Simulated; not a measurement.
# Y_In in In2O3 (R-3c), charge −1, part 2 of 2

How does the lattice of In2O3 (R-3c) respond to Y_In at charge −1, and which states lie at the filling edge? The model is a cell of 80 host atoms with 1 In taken out and 1 Y put in.

Plane-wave PAW DFT, r2SCAN; relaxation and single points of a defect supercell at fixed charge in a uniform background.

So far: The structure; Relaxation, r2SCAN.

## 3. Single point on the relaxed structure

Level of this step: plane-wave PAW DFT, r2SCAN; single point of a charged defect supercell on the structure relaxed with r2SCAN; PAW set soft_1.

The relaxed structure is kept and the sampling changed to a 2×2×2 shifted mesh. This run also reports how far each state near the gap is spread, and the spin density at the nuclei.

The sampling is now a 2×2×2 shifted mesh.

qm1_M1.point/input.yaml

```yaml
crystal:
  checkpoint: "../qm1_M1.relax.run"
  host: checkpoint
total_charge: -1
basis:
  ecutwfc: 500
  xc_grid: 2
hamiltonian:
  xc: r2scan
  pseudopotentials: { kind: paw, paw: { folder: soft_1 } }
kpoints:
  mp_grid: { grid: [2, 2, 2], shift: [0.5, 0.5, 0.5] }
magnetization:
  spin_polarized: true
  initial_magnetization: 1
  spin_locking: { lock_magnetization: hard }
scf:
  occupations: { method: fermi_dirac, width: 0.01 }
  max_iter: 60
output:
  forces: true
  eigenvalues: true
  charged_corrections:
    epsilon: [5.22, 5.22, 4.98]
    static_epsilon: [12.14, 12.14, 15.15]
    defect_position: [0.428533, 0.428533, 0.428533]
  eigenstates: { localisation: true }
  populations: true
  efg: {}
  band_densities: [{ bands: [v1, v1] }, { bands: [c1, c1] }]
  write_density: true
  write_potential: true
  volumetric_format: npy
checkpoint:
  read: "../qm1_M1.relax.run"
  write: "../qm1_M1.point.run"
  compress: false
  write_wavefunctions: false
  write_every: 100000
```

On the command line:

```console
> dft run input.yaml --threads 4 --pin off --max-ram 15073MiB --backend cpu --events-out ev --progress --plain --runs-dir out
```

Numbers of over 12 decimals in the logs are rounded to 6 here.

The program printed:

```text
[...]
crystal.checkpoint: the structure is that of <dir>, a `relax` run, at its step 5: its result, under r2scan at a charge of -1 e; 80 atoms read, 0 with a starting moment; crystal.structure_sha256 for this input is
Y, In: output.efg is read without spin–orbit coupling, which moves field gradients at and beside such atoms by some per cent and up to a factor of two; PAW files take it under magnetization.noncollinear and magnetization.spin_orbit
[...]
Crystal: 80 atoms, lattice volume = 1020.616 Å³
Basis set: ecut = 500 eV, 25859 PW (Γ), exchange–correlation on 180×180×180 points (8 copies of the dense FFT grid, shifted against one another)
Bands: 432, of which v1, the nominal top of the filled ones, is band 352 counted from 1 (351 counted from 0)
Symmetry: 1 space group operations
[...]
k-points: 4 of 8 (time reversal used)
[...]
Stability of the state it starts from, as read at its close in the collinear treatment: not read, because the mixer in use, unlike msr1, does not test its closes by its own steps (another_mixer); its run was given moments
Starting moments: Σ|m| = 1 μB on 80 of 80 sites; this step starts from the density that it was given
[...]
SCF iter   8: F=-205134.589345 eV  HF=-205134.589345 eV  |F-HF|=2.20e-8  |Δ(HF+E_count)|=   7.66e-8  Δρ=8.92e-7 (↑8.92e-7 ↓7.90e-7)  dr2=1.95e-8  dr2_τ=2.42e-10  dr2_m=5.15e-10  M=1.000 μB ∫|m|=1.057 μB  ethr=1.42e-11  ⟨swp⟩=8.4  Hψ=18966  notcnv=0
SCF 1 converged in 8 iterations: F = -205134.589345 eV  dr2 = 1.95e-8
[...]
this state was not tested for a lower state beside it, because the mixer in use, unlike msr1, does not test its closes by its own steps (another_mixer; see scf.mixing.algorithm and scf.lower_state_search)
SCF converged after 8 iterations
Magnetization: 1.0000 μB (352.0000 up, 351.0000 down)
Absolute magnetization: 1.0319 μB (∫|ρ↑−ρ↓|, with the PAW one-centre terms)
[...]
Per-site moments (μB) at R_I (Å): [(0.00354918, 0.876690), (0.000569531, 0.902430), (0.00406021, 0.877679), [... 77 left out ...]
Free energy (F): -205134.589345 eV
[...]
Internal energy: -205134.589345 eV  (E = F + TS)
E sigma→0 (E₀):  -205134.589345 eV
Fermi energy:    11.350718 (↑ 12.109079, ↓ 9.701236) eV
[...]
--- Forces (eV/Å), atoms counted from 1 ---
  atom   1  In    -0.00056792     0.00068737     0.00493627
  atom   2  Y      0.00030080    -0.00038411    -0.00085891
  [... 13 atoms left out ...]
  atom  16  O     -0.01480986     0.02112371     0.00144488
  [... 2 atoms left out ...]
  atom  19  O     -0.01216370     0.00111935    -0.00436291
  [... 7 atoms left out ...]
  atom  27  O      0.02551624     0.00196375     0.00019195
  atom  28  O      0.00658334     0.00855076    -0.00227901
  [... 5 atoms left out ...]
  atom  34  In    -0.00544669    -0.00373245     0.00017964
  [... 10 atoms left out ...]
  atom  45  O     -0.01057153    -0.02256707     0.00112643
  [... 4 atoms left out ...]
  atom  50  O      0.00530220    -0.00894622    -0.00397085
  [... 3 atoms left out ...]
  atom  54  In     0.00589505    -0.00567545    -0.00016964
  [... 26 atoms left out ...]
  max |Σ_I F_I| component: 1.44e-3 eV/Å
--- PAW observables at the nuclei: V_zz in 10²¹ V/m², potentials from the cell's mean, atoms counted from 1 ---
  atom   1  In V_zz =    +5.081162   η = 0.0021   by run symmetry: allowed
            electrostatic potential = -7942.374380 V   contact ρ = 1198059.369421 e/Å³   contact ρ_s (e/Å³): all electrons +2.430300, valence +2.363011
  atom   2  Y  V_zz =    +6.179663   η = 0.0008   by run symmetry: allowed
[...]
atom  16  O  V_zz =    -5.590676   η = 0.6011   by run symmetry: allowed
[...]
atom  19  O  V_zz =    -4.637992   η = 0.9954   by run symmetry: allowed
[...]
atom  27  O  V_zz =    -5.591896   η = 0.6013   by run symmetry: allowed
[...]
atom  28  O  V_zz =    -4.639406   η = 0.9957   by run symmetry: allowed
[...]
atom  34  In V_zz =    +4.448073   η = 0.2418   by run symmetry: allowed
[...]
atom  45  O  V_zz =    -5.591475   η = 0.6006   by run symmetry: allowed
[...]
atom  50  O  V_zz =    -4.637398   η = 0.9953   by run symmetry: allowed
[...]
atom  54  In V_zz =    +4.440819   η = 0.2449   by run symmetry: allowed
[...]
F Makov-Payne    = n/a  (the rows are of the electrons' constant alone; dft place-levels tells what screens the charge)
[...]
--- Band table (eV; the first three rows and the last of 8) ---
[...]
[... further k-points left out ...]
--- Löwdin populations: 80 sites ---
  site symbol       q [e]    m [muB]
     0     In     11.7707     0.0166
     1      Y      9.7314     0.0107
  [... 13 atoms left out ...]
    15      O      6.7807     0.0102
  [... 2 atoms left out ...]
    18      O      6.7745     0.0083
  [... 7 atoms left out ...]
    26      O      6.7807     0.0102
    27      O      6.7745     0.0083
  [... 5 atoms left out ...]
    33     In     11.7714     0.0176
  [... 10 atoms left out ...]
    44      O      6.7807     0.0102
  [... 4 atoms left out ...]
    49      O      6.7745     0.0083
  [... 3 atoms left out ...]
    53     In     11.7714     0.0176
  [... 26 atoms left out ...]
  spilling = 0.003721 (of n_electrons = 703.000000)
--- Band densities, each state counted as filled ---
  window                                       electrons  max residual (eV)  cut levels
  bands: [v1, v1]                    1.000000 + 1.000000             1.7e-4           0
  bands: [c1, c1]                    1.000000 + 1.000000             1.6e-4           0
```

The job ended after 10 min (4 threads of Arm Neoverse V1, shared host; peak memory 11 GiB).

Reading the cycles: dr2 is the Hartree energy of the density residual (eV), the measure of convergence; HF is the Harris–Foulkes estimate of the energy, which meets the free energy F at convergence.

Under r2SCAN at a 2×2×2 shifted mesh the largest force component on this structure is 0.03 eV/Å.

From eigenstates.tsv, first k-point; energies on the run's zero. The participation number counts the atoms that a state is spread over, of 80; bands count from 0.

| spin | band | energy (eV) | occupation | participation | largest share on | share |
| --- | --- | --- | --- | --- | --- | --- |
| down | 345 | 8.454 | 1.00 | 48.5 | O9 | 0.04 |
| down | 346 | 8.473 | 1.00 | 52.4 | O35 | 0.03 |
| down | 347 | 8.473 | 1.00 | 48.9 | O68 | 0.03 |
| down | 348 | 8.492 | 1.00 | 54.5 | O16 | 0.02 |
| down | 349 | 8.494 | 1.00 | 46.0 | O30 | 0.04 |
| down | 350 | 8.494 | 1.00 | 49.1 | O79 | 0.04 |
| down | 351 | 10.876 | 0.00 | 79.2 | In72 | 0.01 |
| down | 352 | 12.674 | 0.00 | 78.9 | O18 | 0.01 |
| down | 353 | 13.912 | 0.00 | 73.7 | O39 | 0.02 |
| down | 354 | 13.942 | 0.00 | 72.8 | In31 | 0.02 |
| down | 355 | 13.971 | 0.00 | 58.3 | In4 | 0.04 |
| up | 346 | 8.455 | 1.00 | 52.2 | O35 | 0.03 |
| up | 347 | 8.455 | 1.00 | 49.1 | O68 | 0.03 |
| up | 348 | 8.475 | 1.00 | 54.5 | O16 | 0.02 |
| up | 349 | 8.476 | 1.00 | 49.0 | O80 | 0.03 |
| up | 350 | 8.477 | 1.00 | 44.5 | O18 | 0.04 |
| up | 351 | 10.839 | 1.00 | 79.2 | In72 | 0.01 |
| up | 352 | 12.639 | 0.00 | 78.9 | O18 | 0.01 |
| up | 353 | 13.876 | 0.00 | 73.7 | O39 | 0.02 |
| up | 354 | 13.906 | 0.00 | 72.8 | In31 | 0.02 |
| up | 355 | 13.935 | 0.00 | 58.2 | In4 | 0.04 |
| up | 356 | 14.094 | 0.00 | 71.8 | In12 | 0.02 |

Löwdin populations of the atoms near the centre, and their excess over far atoms of the same element, which can also hold differences between inequivalent host sites (the log counts sites from 0):

| atom | distance from the centre (Å) | electrons | excess |
| --- | --- | --- | --- |
| Y2 | 0.05 | 9.731 | - |
| O50 | 2.20 | 6.774 | -0.017 |
| O19 | 2.21 | 6.774 | -0.017 |
| O28 | 2.21 | 6.774 | -0.017 |
| O16 | 2.29 | 6.781 | -0.011 |
| O45 | 2.30 | 6.781 | -0.011 |
| O27 | 2.30 | 6.781 | -0.011 |
| In1 | 3.14 | 11.771 | 0.008 |

The atoms' spheres hold 0.51 of the 1 μB, none over 0.01 μB.

Isotropic hyperfine couplings from the contact spin densities (Fermi contact term with core polarisation, no dipolar part), the largest:

| atom | isotope | distance from the centre (Å) | contact spin density (e/Å³) | A (MHz) |
| --- | --- | --- | --- | --- |
| In72 | 115In | 8.00 | 2.93 | 427.2 |
| In3 | 115In | 6.81 | 2.79 | 407.3 |
| In51 | 115In | 6.33 | 2.76 | 403.2 |
| In61 | 115In | 6.33 | 2.76 | 403.1 |
| In31 | 115In | 6.33 | 2.76 | 403.1 |
| In4 | 115In | 6.40 | 2.76 | 402.4 |
| In62 | 115In | 5.51 | 2.75 | 400.9 |
| In32 | 115In | 5.50 | 2.74 | 400.7 |
| In52 | 115In | 5.50 | 2.74 | 400.6 |
| In73 | 115In | 6.81 | 2.71 | 396.0 |

Spin density in the ac plane at fractional y = 0.429, through the centre, with atoms of Y and O and In within 0.45 Å of it.

Ten even steps from '0' (-3.06 × 1e-3 e/Å³) to '9' (8.22 × 1e-3 e/Å³), each cell a mean:
```
433332222334312443333322223432134
433333222233310134333322222332002
443333332223332234433333222233212
443333333333333344433333333333334
333333333333322333333334444333233
323332222333322332333333334433233
632232223223332475323322233333235
543232236632332246423322355323323
222233323543233222323332369622322
223333332233233332233333234432333
333333333322223333333333332223333
333333333322222233333333333333444
433222222222233223333322223432234
433322222222233322233322222332002
443333222322222332233333222233212
443333333333222222233333333333334
333333334433322222233333443333233
323333333343322332233333334433233
642332222333322454333322233333235
553233234532332357423322355333323
232233324873222223323332369622322
222333332354223222223333234532333
333333333222233333233333332223333
333333333333334433333333333333444
```
Columns run along a (11.6 Å), rows up along c (11.6 Å). Atoms in or near the plane, at fractional coordinates: Y at (0.43, 0.43), O at (0.27, 0.12), In at (0.43, 0.93), O at (0.27, 0.63), In at (0.93, 0.43), O at (0.77, 0.13), In at (0.93, 0.93), O at (0.77, 0.62).

Electrostatic potential energy in the ac plane at fractional y = 0.429, through the centre, with atoms of Y and O and In within 0.45 Å of it. With pseudopotentials it is smooth inside the atoms' cores, unlike the true potential.

Ten even steps from '0' (-26 eV) to '9' (15 eV), each cell a mean:
```
899999999973000268999999998610004
489999999985100026999999999730000
268999998898510004899999889973000
478999887789874235899998778898532
889999876568998878899998756789988
799999987667899778999999865689986
259999998778899523799999887789983
347999983268999953589999734799997
988889995127999998888899831389999
999988999767999999998889985489999
999999999987788999999999998888899
999999999874113689999999998632468
899999999973000158999999998610014
489999999985100005899999999730000
268999998898510002799999889973000
468999887789874224789998778898632
889999876578998877899998766789988
799999987667899778999999865689986
258999998777899523799999887789983
337999984368999842589999634799997
988889996116999998888899831389999
999988999646999999998889985489999
999999999988889999999999999878899
999999999975335799999999998633468
```
Columns run along a (11.6 Å; values clipped at the 3rd and 97th percentile), rows up along c (11.6 Å). Atoms in or near the plane, at fractional coordinates: Y at (0.43, 0.43), O at (0.27, 0.12), In at (0.43, 0.93), O at (0.27, 0.63), In at (0.93, 0.43), O at (0.77, 0.13), In at (0.93, 0.93), O at (0.77, 0.62).

Valence density in the ac plane at fractional y = 0.429, through the centre, with atoms of Y and O and In within 0.45 Å of it. It is the smooth field of the valence electrons, not physical close to the nuclei.

Values in units of 1e0 e/Å³, 13 rows by 16 columns, each cell a mean:
```
0.3 0.1 0.1 0.3 0.3 0.8 6.1 4.1 0.3 0.1 0.1 0.3 0.3 0.9 6.1 4.2
0.8 0.1 0.1 0.3 0.5 0.3 1.9 4.1 0.8 0.1 0.1 0.3 0.5 0.3 1.9 4.2
0.3 0.1 0.1 0.2 0.4 0.2 0.2 0.5 0.3 0.1 0.1 0.2 0.4 0.3 0.2 0.5
1.7 0.3 0.1 0.5 0.8 0.3 0.2 1.3 1.8 0.3 0.1 0.4 0.7 0.3 0.2 1.2
0.9 0.5 0.1 0.5 2.4 1.2 0.1 0.3 0.9 0.5 0.1 0.4 2.4 1.3 0.1 0.2
0.1 0.1 0.1 0.1 0.4 0.7 0.3 0.1 0.1 0.1 0.1 0.1 0.5 0.8 0.3 0.1
0.1 0.0 0.1 0.2 0.1 0.8 2.2 1.1 0.1 0.0 0.1 0.2 0.2 0.8 3.3 1.2
0.7 0.1 0.1 0.3 0.5 0.5 2.4 3.1 0.8 0.1 0.1 0.3 0.5 0.5 5.0 6.2
0.5 0.1 0.1 0.2 0.4 0.2 0.3 1.1 0.5 0.1 0.1 0.2 0.4 0.2 0.4 1.3
0.8 0.1 0.1 0.2 0.4 0.3 0.2 1.0 0.8 0.1 0.1 0.2 0.4 0.3 0.2 1.0
1.9 0.5 0.1 0.5 1.7 0.6 0.1 0.9 2.0 0.5 0.1 0.6 1.8 0.6 0.1 0.8
0.2 0.3 0.1 0.2 1.5 1.4 0.2 0.1 0.3 0.3 0.1 0.2 1.5 1.4 0.2 0.1
0.0 0.0 0.1 0.1 0.2 0.5 0.8 0.2 0.0 0.1 0.1 0.1 0.2 0.5 0.8 0.2
```
Columns run along a (11.6 Å), rows up along c (11.6 Å). Atoms in or near the plane, at fractional coordinates: Y at (0.43, 0.43), O at (0.27, 0.12), In at (0.43, 0.93), O at (0.27, 0.63), In at (0.93, 0.43), O at (0.77, 0.13), In at (0.93, 0.93), O at (0.77, 0.62).

From the caveats of place-levels on the r2SCAN run of this state at a 2×2×2 shifted mesh, each cut to its opening words:

- charge −1 (1 μB): it parts from the run at its places by a charge that spreads by about 3.8 Å along one vector (1.6 Å or more is wide), by its potential at epsilon [5.22, 5.22, [...]
- charge −1 (1 μB): a band-filling correction moves a carrier to the host's band edge, which changes its energy by -1.353 eV
- charge −1 (1 μB): its moments are held at its close (magnetization.spin_locking), by a field of 0.475 eV a Bohr magneton, and its energy and levels are of the state that this [...]
- charge −1 (1 μB): flagged: stability check not made

## 4. What came out

```yaml
charge: −1
total_moment: 1.00 μB, locked in the input
energy_gained_in_the_first_finished_relaxation_of_this_state_as_set_up: 1.35 eV, from the randomly displaced start
largest_displacement_from_the_ideal_sites: 0.08 Å
neighbours_of_y2: O 2.19, O 2.19, O 2.19, O 2.33, O 2.33, O 2.33 Å
move_of_y2_off_its_site: 0.05 Å
states_at_the_filling_edge: highest filled above lowest empty
```

At charge −1 the cell relaxes by 1.35 eV from its start (a figure that depends in part on that start) in its first finished relaxation; after the last one (r2SCAN) atoms stand up to 0.08 Å from the ideal sites. place-levels (r2SCAN) holds charge −1 at 1 μB, and puts (0/−1) at 1.82 eV (with band filling) above the valence top, with a gap of 1.80 eV. The energy fell by 1.350 eV from the randomly displaced start; against the sites as typed, O28 ends farthest off, by 0.08 Å, once the mean shift is taken out. Against a neutral run at the same places, place-levels reads the difference in charge as wide (3.78 Å where it is widest against the cell, wide from 1.57 Å); the carrier so read can be that of either run. Under r2SCAN at a 2×2×2 shifted mesh, the highest filled level lies above the lowest empty one, over k-points or spin channels, under a smearing of 0.01 eV. Under r2SCAN at a 2×2×2 shifted mesh, the place-levels run that reads this state adds a band-filling term of -1.35 eV, which it does where it finds carriers beyond a band edge of the host. Under r2SCAN the spin or a carrier reads as spread out; as far as it is, those hyperfine couplings shrink as the cell grows and aren't those of a centre alone. Limits: r2SCAN makes the gap too small and tends to spread out bound carriers; spin–orbit coupling, which can matter with heavy atoms, is left out.

[Logs are printed without paths, hosts, clocks, repeated set-up lines and the standing remarks that a program may print on its own settings, such as how far it seeks lower states.]

[Hosts, paths, dates, database ids (printed as entryN), source tags and the programs' standing remarks are cut or masked in the printed files.]

[A defect's name tells the site on which it was built; relaxed atoms can leave that site.]

[For some hosts the program warned that the k-mesh of the response run may be too coarse for force constants and the static dielectric constant; such warnings are not shown here.]
